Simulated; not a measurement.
# How many bands does the GW gap of NH4Br (P-43m) need?

Wanted: a G0W0 gap for NH4Br (P-43m) that is converged in bands and cutoff, or an estimate of the limit.

Program: an electronic-structure code. Level of theory: G0W0 on PBE, plane waves, PAW. Results are calculated unless marked as measured.

**1. The structure**

Symmetry: P-43m, No. 215, cubic system. Conventional cell: a = 4.000 Å, b = 4.000 Å, c = 4.000 Å, α = 90.00°, β = 90.00°, γ = 90.00°. H has 1 N at 1.03 Å nearest. Nearest to Br lie 4 H at 2.44 Å. N has 4 H at 1.03 Å nearest. Farther neighbours and most contacts between anions are not listed.

The cell and positions come from the Crystallography Open Database and are kept as given unless a step says otherwise. The default PAW set here is soft_2. Its files were made with PBE.

**2. 145 empty bands, screening to 100 eV**

Now the one-shot GW correction: screening in the RPA, then the self-energy of the levels asked for.

The input, input.yaml:

```yaml
crystal:
  lattice:
    - [4.0, 0.0, 0.0]
    - [0.0, 4.0, 0.0]
    - [0.0, 0.0, 4.0]
  atoms:
    - { symbol: H, position: [0.148, 0.148, 0.148] }
    - { symbol: H, position: [0.148, 0.852, 0.852] }
    - { symbol: H, position: [0.852, 0.852, 0.148] }
    - { symbol: H, position: [0.852, 0.148, 0.852] }
    - { symbol: Br, position: [0.5, 0.5, 0.5] }
    - { symbol: "N", position: [0.0, 0.0, 0.0] }
kpoints:
  mp_grid: { grid: [4, 4, 4] }
hamiltonian:
  xc: pbe
scf:
  occupations: { method: fixed }
gw:
  n_empty_bands: 145
  ecut_chi: 100.0
  qp_bands: [v2, c2]
  qp_kpoints: band_edges
  screening: { model: contour_deformation }
```

Started as:

```sh
$ dft run input.yaml --threads 3 --pin off --max-ram 64512MiB --backend cuda --events-out ev --progress --plain --runs-dir out --devices 1 --max-vram 24GiB  # rebuilt from the run's record
```

Numbers of over 12 decimals in the logs are rounded to 6 here.

What it wrote:

```text
GPUs: using 1 of 1 available (devices: 1).
Engine: dft, x86_64-unknown-linux-gnu
Pseudopotentials: kind: paw
Pseudopotential: H, paw, valence charge 1, recommended cutoff 420 eV (normal), H.paw
Pseudopotential: Br, paw, valence charge 7, recommended cutoff 420 eV (normal), Br.paw
Pseudopotential: N, paw, valence charge 5, recommended cutoff 420 eV (normal), N.paw
Functional definition: PBE
  parameter kappa = 0.804
  parameter beta = 0.066725
  exchange = pbe_x(kappa = kappa, mu = beta*pi^2/3)
  correlation = pbe_c(beta = beta)
device memory: the entry about to start is reckoned to put 0.5 GiB on a device that reports 65.0 GiB free (of which the cap on the GPU budget leaves the run 24.0 GiB)
GPU FFT provider: cuFFT
GPU libraries: cuBLAS 13.8.2, cuFFT 12.4.0, cuSOLVER 12.3.4
Crystal: 6 atoms, lattice volume = 64.000 Å³
Basis set: ecut = 420 eV, 1237 PW (Γ)
Bands: 14, of which v1, the nominal top of the filled ones, is band 8 counted from 1 (7 counted from 0)
Symmetry: 24 space group operations
Space group: P-43m (ITA 215), of the structure as read, at distance tolerance 4.0e-5 Å
k-points: 10 of 64 (time reversal used)
Non-local potential: H, projectors of the file, l = 0: 2, l = 1: 1
Non-local potential: Br, projectors of the file, l = 0: 2, l = 1: 2, l = 2: 2
Non-local potential: N, projectors of the file, l = 0: 2, l = 1: 2, l = 2: 1
PAW form: soft (Blöchl's): semilocal exchange-correlation on the pseudo side does not see the compensation charge
PAW one-centre angular grid: H, 110 points (default); XC on 64 Gauss nodes
PAW one-centre angular grid: Br, 110 points (default); XC on 64 Gauss nodes
PAW one-centre angular grid: N, 110 points (default); XC on 64 Gauss nodes
Initial density: superposition of atomic densities (neutral atoms: chi_scale 0, normalization atom), corrected by the library's trained network
Initial wavefunctions: pseudopotential atomic-orbital guess
GPU buffer pool allocated for 19683 grid points (all kernels)
GPU transforms: local potential and band sums: pruned to the plane-wave sphere, on 27×27×27
Functional: x = pbe(κ = 0.804, μ = 0.219515), c = pbe(β = 0.066725)
SCF iter   1: F=—  HF=-3233.831638 eV  |F-HF|=—  |Δ(HF+E_count)|=         —  Δρ=6.39e-4  dr2=1.39e-4  ethr=1.77e-3  ⟨swp⟩=5.8  Hψ=722  notcnv=0  defer=33
preconditioner: auto → none  [insulator: Δε(μ)=4.218 eV  Ē_g=15.589 eV  n_scr=6 (ndim 8)  ℏωp=18.6 eV  f_vac=0.000  ε∞_Penn≈2.4]
SCF iter   2: F=—  HF=-3233.830012 eV  |F-HF|=—  |Δ(HF+E_count)|=   1.63e-3  Δρ=3.01e-4  dr2=2.86e-5  ethr=8.71e-7  ⟨swp⟩=3.6  Hψ=373  notcnv=0  defer=38
SCF iter   3: F=—  HF=-3233.829226 eV  |F-HF|=—  |Δ(HF+E_count)|=   7.85e-4  Δρ=1.64e-4  dr2=1.52e-5  ethr=1.79e-7  ⟨swp⟩=2.0  Hψ=233  notcnv=0  defer=37
SCF iter   4: F=—  HF=-3233.829216 eV  |F-HF|=—  |Δ(HF+E_count)|=   1.03e-5  Δρ=3.87e-5  dr2=5.64e-7  ethr=9.50e-8  ⟨swp⟩=2.1  Hψ=202  notcnv=0  defer=37
iter 5 did not close the SCF: its close was put off for the readings that it lacked (scf_convergence_deferred on its scf_iter line)
SCF iter   5: F=-3233.829217 eV  HF=-3233.829217 eV  |F-HF|=9.55e-10  |Δ(HF+E_count)|=   4.52e-7  Δρ=9.87e-6  dr2=3.31e-8  ethr=3.52e-9  ⟨swp⟩=2.0  Hψ=202  notcnv=0  defer=37
SCF iter   6: F=-3233.829217 eV  HF=-3233.829217 eV  |F-HF|=5.95e-9  |Δ(HF+E_count)|=   9.59e-9  Δρ=3.31e-6  dr2=8.95e-9  ethr=2.07e-10  ⟨swp⟩=7.0  Hψ=767  notcnv=0
SCF 1 converged in 6 iterations: F = -3233.829217 eV  dr2 = 8.95e-9
  greatest PAW one-centre occupation: 0.914 electrons in one spin orbital (limit 2), on the Br atom at site 4 (counted from 0), in its partial waves of l = 0
device memory: the entry about to start is reckoned to put 0.5 GiB on a device that reports 65.0 GiB free (of which the cap on the GPU budget leaves the run 24.0 GiB)
NSCF: frozen V_eff on 10 k-points, pencils in batches of 32, up to order 56
the band table was solved once the SCF had ended and its energy, with any forces and stress, was formed, with the checks that follow a solve (915 applications of the Hamiltonian). They found nothing against the state; the energy, forces and stress were not computed again (output.eigenvalues in the input reference)
device memory: the entry about to start is reckoned to put 2.7 GiB on a device that reports 65.0 GiB free (of which the cap on the GPU budget leaves the run 24.0 GiB)
NSCF: frozen V_eff on 10 k-points
G₀W₀ screening: q 1/10
[... further progress lines ...]
SCF converged after 6 iterations
Free energy (F): -3233.829217 eV
Harris-Foulkes:  -3233.829217 eV  (|F-HF|=5.95e-9)
Internal energy: -3233.829217 eV  (E = F + TS)
E sigma→0 (E₀):  -3233.829217 eV
Fermi energy:    1.175574 eV
--- Per-component energies (eV) ---
  E_band       = -94.667135
  E_kinetic    = 321.916076
  E_local      = -642.425599  (includes V_loc(G=0)·N_el)
  E_nonlocal   = 123.270686
  E_hartree    = 181.463719
  E_xc         = -360.086516
  E_vxc        = -225.667008  (∫ρ·V_xc dr)
  E_paw        = -2377.196504  (= ΣΔE_a)
  E_vpaw       = -34.682673  (= ΣTr[D̂ρ^β])
  E_aug_tail   = -0.004878  (compensation charges beyond the density's cutoff)
  E_ewald      = -480.766200
  E_smearing   = -0.000000  (= −TS)
  E_closure    = 0.000000  (closes the sum)
  Σ components = -3233.829217   (vs F -3233.829217, Δ=0.00e0)
--- Band table (eV; the first three rows and the last of 10) ---
  k-point 0: bands = [... 4 lower, -6.5343, 1.0904, 1.0904, 1.0904, 5.3963, 8.1410, 8.1410, 10.9336, ... 2 higher]
  k-point 1: bands = [... 4 lower, -6.4962, 0.0676, 1.0309, 1.0309, 6.6532, 8.7089, 9.3366, 10.7392, ... 2 higher]
  k-point 2: bands = [... 4 lower, -6.4563, -0.6876, 0.9680, 0.9680, 8.2439, 9.3505, 10.1664, 10.6899, ... 2 higher]
  k-point 9: bands = [... 4 lower, -6.7497, -0.2638, -0.2638, -0.2638, 9.0492, 9.0492, 9.0492, 11.3794, ... 2 higher]
--- G₀W₀: contour deformation, 6 samples at zero and on the imaginary axis and 2 off it, 64 q-points, 145 empty bands' worth ---
  eigenvalues of the whole cell's RPA ε∞ on this k-mesh (on a slab, of 1 + 4πα/V) = 2.9192, 2.9192, 2.9192; static W/v taken at q = 0 is 0.342557
  bands read: the sum over 153 bands ends inside a degenerate multiplet in 3 slots, whose members it reads at an even weight; the widest, k=9: bands 153 to 155 (counted from 1) at 1/3 each
  gw.qp_kpoints: band_edges: 7 of 10 stored k-points solved, in 1 pass; an edge of the gap read off the rows below is read off those points alone
    valence top: of the k-points left out ik 7 came nearest to being solved in a further pass, in band 8 (counted from 1, as in the quasiparticle table): it holds the edge there only if its correction is more favourable than any solved in that band by at least 0.582 eV; those differ by 0.177 eV
    conduction bottom: of the k-points left out ik 8 came nearest to being solved in a further pass, in band 9 (counted from 1, as in the quasiparticle table): it holds the edge there only if its correction is more favourable than any solved in that band by at least 2.264 eV; those differ by 0.275 eV
    ik  band        ε_KS         Σx   Σc(E_QP)       V_xc       Z   E_QP_lin       E_QP  E_QP is
     0     7      1.0904   -19.6594     2.2682   -15.9152  0.8003    -0.4111    -0.3855  root
     0     8      1.0904   -19.6594     2.2682   -15.9152  0.8003    -0.4111    -0.3855  root
     0     9      5.3963    -6.3278    -3.4350   -10.5658  0.8429     6.2044     6.1993  root
     0    10      8.1410    -3.2194    -3.4450    -7.1821  0.8484     8.6609     8.6586  root
     1     7      1.0309   -19.4920     2.2705   -15.7321  0.7998    -0.4848    -0.4584  root
     1     8      1.0309   -19.4920     2.2705   -15.7321  0.7998    -0.4848    -0.4584  root
     1     9      6.6532    -6.8496    -3.5394   -11.2906  0.8362     7.5617     7.5547  root
     1    10      8.7089    -3.1825    -3.5180    -7.2370  0.8460     9.2478     9.2453  root
     2     7      0.9680   -19.3120     2.2720   -15.5374  0.7994    -0.5618    -0.5346  root
     2     8      0.9680   -19.3120     2.2720   -15.5374  0.7994    -0.5618    -0.5346  root
     2     9      8.2439    -6.0030    -3.7319   -10.7372  0.8324     9.2562     9.2462  root
     2    10      9.3505    -7.7376    -4.1096   -12.9653  0.8118    10.4855    10.4686  root
     3     7      0.5232   -19.1066     2.3798   -15.1850  0.7974    -1.0489    -1.0185  root
     3     8      1.0537   -19.4894     2.2656   -15.7333  0.7998    -0.4633    -0.4369  root
     3     9      7.2072    -6.5404    -3.6275   -11.1139  0.8347     8.1614     8.1532  root
     3    10      8.9055    -4.5368    -3.6834    -8.9927  0.8364     9.6839     9.6780  root
     4     7      0.4926   -19.0307     2.3861   -15.0943  0.7968    -1.0888    -1.0577  root
     4     8      1.0733   -19.4768     2.2600   -15.7245  0.7998    -0.4454    -0.4189  root
     4     9      7.8936    -5.7082    -3.6810   -10.2756  0.8338     8.7876     8.7800  root
     4    10      8.1108    -5.4225    -3.7125   -10.1367  0.8365     9.1220     9.1125  root
     5     7      0.1186   -18.9966     2.5082   -14.9013  0.7942    -1.5028    -1.4685  root
     5     8      1.1756   -19.6466     2.2507   -15.9113  0.8002    -0.3348    -0.3090  root
     5     9      6.8338    -4.9522    -3.5111    -9.2367  0.8419     7.6123     7.6072  root
     5    10      7.7529    -5.0945    -3.6502    -9.7185  0.8403     8.7352     8.7266  root
     9     7     -0.2638   -18.0944     2.5431   -13.8984  0.7904    -1.9577    -1.9167  root
     9     8     -0.2638   -18.0944     2.5431   -13.8984  0.7904    -1.9577    -1.9167  root
     9     9      9.0492    -5.5747    -3.7938   -10.4173  0.8287    10.1095    10.0980  root
     9    10      9.0492    -5.5747    -3.7938   -10.4173  0.8287    10.1095    10.0980  root
```

Wall time 9.9 s (1 × NVIDIA H100 80GB HBM3 (shared by 3 runs) with 3 threads of AMD EPYC 7R13 (Zen 3), shared host); peak memory 1.1 GiB.

The column dr2 measures how far the density is from self-consistency, as an energy; F and HF (Harris–Foulkes) agree once it is small.

This step gave:

| Item | Value |
| --- | --- |
| bands summed | 153 |
| RPA ε∞ on this mesh (eigenvalues) | 2.919, 2.919, 2.919 |
| plane waves in the screening matrix | 147 |
| q-points in the mesh | 64 |
| G0W0 gap on the mesh | 6.508 eV |
| k of the valence top | 0, -0.5, -0.5 |
| k of the conduction bottom | 0, 0, 0 |
| starting gap on the mesh | 4.221 eV |
| Z at the valence top | 0.8002 |
| Z at the conduction bottom | 0.8429 |
| least direct G0W0 gap on the computed points | 6.585 eV |

The gap on the mesh goes from 4.22 eV to 6.51 eV, a correction of +2.29 eV. Between the two edge states, bare exchange in place of the xc potential would open the gap by 7.97 eV, and correlation takes back 5.69 eV.

**3. 411 empty bands, screening to 200 eV**

Another rung: the empty bands reach about as high as the screening cutoff, so the two stay in balance.

Changes to input.yaml since step 2:

```diff
@@ -19,4 +19,4 @@
 gw:
-  n_empty_bands: 145
-  ecut_chi: 100.0
+  n_empty_bands: 411
+  ecut_chi: 200.0
   qp_bands: [v2, c2]
```

What it wrote:

```text
GPUs: using 1 of 1 available (devices: 1).
[...]
GPU FFT provider: cuFFT
GPU libraries: cuBLAS 13.8.2, cuFFT 12.4.0, cuSOLVER 12.3.4
Crystal: 6 atoms, lattice volume = 64.000 Å³
Basis set: ecut = 420 eV, 1237 PW (Γ)
Bands: 14, of which v1, the nominal top of the filled ones, is band 8 counted from 1 (7 counted from 0)
[... 1 set-up line as in the run before ...]
[...]
k-points: 10 of 64 (time reversal used)
[...]
GPU buffer pool allocated for 19683 grid points (all kernels)
[...]
SCF iter   1: F=—  HF=-3233.831638 eV  |F-HF|=—  |Δ(HF+E_count)|=         —  Δρ=6.39e-4  dr2=1.39e-4  ethr=1.77e-3  ⟨swp⟩=5.8  Hψ=722  notcnv=0  defer=33
[...]
SCF iter   6: F=-3233.829217 eV  HF=-3233.829217 eV  |F-HF|=5.95e-9  |Δ(HF+E_count)|=   9.59e-9  Δρ=3.31e-6  dr2=8.95e-9  ethr=2.07e-10  ⟨swp⟩=7.0  Hψ=767  notcnv=0
SCF 1 converged in 6 iterations: F = -3233.829217 eV  dr2 = 8.95e-9
[...]
NSCF: frozen V_eff on 10 k-points, pencils in batches of 32, up to order 56
[...]
NSCF: frozen V_eff on 10 k-points
G₀W₀ screening: q 1/10
[... further progress lines ...]
SCF converged after 6 iterations
Free energy (F): -3233.829217 eV
[...]
Internal energy: -3233.829217 eV  (E = F + TS)
E sigma→0 (E₀):  -3233.829217 eV
Fermi energy:    1.175574 eV
[...]
--- Band table (eV; the first three rows and the last of 10) ---
  k-point 0: bands = [... 4 lower, -6.5343, 1.0904, 1.0904, 1.0904, 5.3963, 8.1410, 8.1410, 10.9336, ... 2 higher]
  k-point 1: bands = [... 4 lower, -6.4962, 0.0676, 1.0309, 1.0309, 6.6532, 8.7089, 9.3366, 10.7392, ... 2 higher]
  k-point 2: bands = [... 4 lower, -6.4563, -0.6876, 0.9680, 0.9680, 8.2439, 9.3505, 10.1664, 10.6899, ... 2 higher]
  k-point 9: bands = [... 4 lower, -6.7497, -0.2638, -0.2638, -0.2638, 9.0492, 9.0492, 9.0492, 11.3794, ... 2 higher]
[...]
0     7      1.0904   -19.6594     1.9865   -15.9152  0.7986    -0.7048    -0.6673  root
     0     8      1.0904   -19.6594     1.9865   -15.9152  0.7986    -0.7048    -0.6673  root
     0     9      5.3963    -6.3278    -3.5543   -10.5658  0.8416     6.0836     6.0800  root
     0    10      8.1410    -3.2194    -3.4966    -7.1821  0.8484     8.6089     8.6070  root
     1     7      1.0309   -19.4920     1.9958   -15.7321  0.7982    -0.7715    -0.7332  root
     1     8      1.0309   -19.4920     1.9958   -15.7321  0.7982    -0.7715    -0.7332  root
     1     9      6.6532    -6.8496    -3.6916   -11.2906  0.8348     7.4073     7.4025  root
     1    10      8.7089    -3.1825    -3.5713    -7.2370  0.8460     9.1941     9.1920  root
[...]
9     7     -0.2638   -18.0944     2.3277   -13.8984  0.7892    -2.1862    -2.1321  root
     9     8     -0.2638   -18.0944     2.3277   -13.8984  0.7892    -2.1862    -2.1321  root
     9     9      9.0492    -5.5747    -3.9508   -10.4173  0.8275     9.9492     9.9410  root
     9    10      9.0492    -5.5747    -3.9508   -10.4173  0.8275     9.9492     9.9410  root
```

It took 16 s on 1 × NVIDIA H100 80GB HBM3 (shared by 3 runs) with 3 threads; peak memory 1.4 GiB.

Numbers from this step:

* bands summed: 419
* RPA ε∞ on this mesh (eigenvalues): 2.906, 2.906, 2.906
* plane waves in the screening matrix: 437
* q-points in the mesh: 64
* G0W0 gap on the mesh: 6.667 eV
* k of the valence top: 0, -0.5, -0.5
* k of the conduction bottom: 0, 0, 0
* starting gap on the mesh: 4.221 eV
* Z at the valence top: 0.7985
* Z at the conduction bottom: 0.8416
* least direct G0W0 gap on the computed points: 6.747 eV

Against the run with 4×4×4 mesh, 145 empty bands, screening to 100 eV, the gap moves by +0.16 eV.

**4. Changing the frequency model: 4×4×4 mesh, 411 empty bands, screening to 200 eV, plasmon pole**

A plasmon pole stands in for the full frequency dependence of the screening; this run shows what that costs in accuracy.

Changes to input.yaml since step 3:

```diff
@@ -23,2 +23,2 @@
   qp_kpoints: band_edges
-  screening: { model: contour_deformation }
+  screening: { model: godby_needs }
```

What it wrote:

```text
GPUs: using 1 of 1 available (devices: 1).
[...]
GPU FFT provider: cuFFT
GPU libraries: cuBLAS 13.8.2, cuFFT 12.4.0, cuSOLVER 12.3.4
Crystal: 6 atoms, lattice volume = 64.000 Å³
Basis set: ecut = 420 eV, 1237 PW (Γ)
Bands: 14, of which v1, the nominal top of the filled ones, is band 8 counted from 1 (7 counted from 0)
[... 1 set-up line as in the run before ...]
[...]
k-points: 10 of 64 (time reversal used)
[...]
1    10      8.7089    -3.1825    -3.5331    -7.2370  0.8527     9.2318     9.2302  root
[...]
9     7     -0.2638   -18.0944     2.3395   -13.8984  0.8051    -2.1473    -2.1203  root
     9     8     -0.2638   -18.0944     2.3395   -13.8984  0.8051    -2.1473    -2.1203  root
     9     9      9.0492    -5.5747    -3.8780   -10.4173  0.8364    10.0197    10.0138  root
     9    10      9.0492    -5.5747    -3.8780   -10.4173  0.8364    10.0197    10.0138  root
[key lines of the parts left out:]
SCF converged after 6 iterations
Free energy (F): -3233.829217 eV
Fermi energy:    1.175574 eV
```

Run time: 8 s. Hardware: 1 × NVIDIA H100 80GB HBM3 (shared by 3 runs) with 3 threads; peak memory 1.9 GiB; 14 s of CPU time.

Numbers from this step:

* bands summed: 419
* plasmon-pole fit frequency: 18.57 eV
* RPA ε∞ on this mesh (eigenvalues): 2.906, 2.906, 2.906
* plane waves in the screening matrix: 437
* G0W0 gap on the mesh: 6.653 eV
* k of the valence top: 0, -0.5, -0.5
* k of the conduction bottom: 0, 0, 0
* starting gap on the mesh: 4.221 eV
* least direct G0W0 gap on the computed points: 6.731 eV

Against the run with 4×4×4 mesh, 411 empty bands, screening to 200 eV, the gap moves by −0.014 eV.

**5. Side by side**

Times are wall times on 1 × NVIDIA H100 80GB HBM3 (shared by 3 runs) with 3 threads of AMD EPYC 7R13 (Zen 3), shared host, good to a factor of about two.

```
 mesh        files            frequency  bands summed  cutoff (eV)  start (eV)  G0W0 (eV)   time  host memory (GiB)
4×4×4  default PAW  contour deformation           153          100       4.221      6.508  9.9 s                1.1
4×4×4  default PAW  contour deformation           419          200       4.221      6.667   16 s                1.4
4×4×4  default PAW         plasmon pole           419          200       4.221      6.653    8 s                1.9
```

How the two edges are built up, in eV (the quasiparticle level is the starting level plus Σx plus Σc less Vxc):

```csv
run,edge,start,Σx,Σc,Vxc,Z,QP
153 bands,valence top,1.18,-19.65,2.25,-15.91,0.80,-0.31
153 bands,conduction bottom,5.40,-6.33,-3.44,-10.57,0.84,6.20
419 bands,valence top,1.18,-19.65,1.97,-15.91,0.80,-0.59
419 bands,conduction bottom,5.40,-6.33,-3.55,-10.57,0.84,6.08
```

**6. What came out**

```yaml
153_bands_100_ev: 6.508 eV
419_bands_200_ev: 6.667 eV
estimated_limit_in_bands_and_cutoff: 6.76 eV
mesh_and_start: 4×4×4, PBE
```

What this shows: A line in one over the bands through the two rungs gives 6.76 eV, +0.09 eV from the top rung; with two points alone it is an unchecked estimate. The rungs stand 0.25 eV (153 bands) and 0.09 eV (419 bands) from it. From 153 to 419 bands the gap moves by +0.16 eV. Σc changes by −0.28 eV at the valence top and −0.12 eV at the conduction bottom, so the valence edge carries most of the change. The plasmon-pole model gives −0.01 eV against contour deformation, 1 % of the correction. The 4×4×4 mesh is coarse for this cell (its supercell is 16 Å along the shortest edge). The RPA ε∞ on it, from the PBE start, is 2.91; such meshes misread the long-range screening, most where the gap is narrow. The many-body steps are scalar-relativistic: spin-orbit coupling is not in them.

[Paths, hosts, dates, memory and timing lines, banners, echoed tables and standing remarks are left out of the program output.]

[Logs are printed without paths, hosts, clocks, repeated set-up lines and the standing remarks that a program may print on its own settings, such as how far it seeks lower states.]

[Runs of the session that timed out or met a known fault of the program may be left out.]

[Cells called generated may have been cut or substituted from an entry of the Crystallography Open Database or the Materials Project.]

[Hosts, paths, dates, database ids (printed as entryN), source tags and the programs' standing remarks are cut or masked in the printed files.]
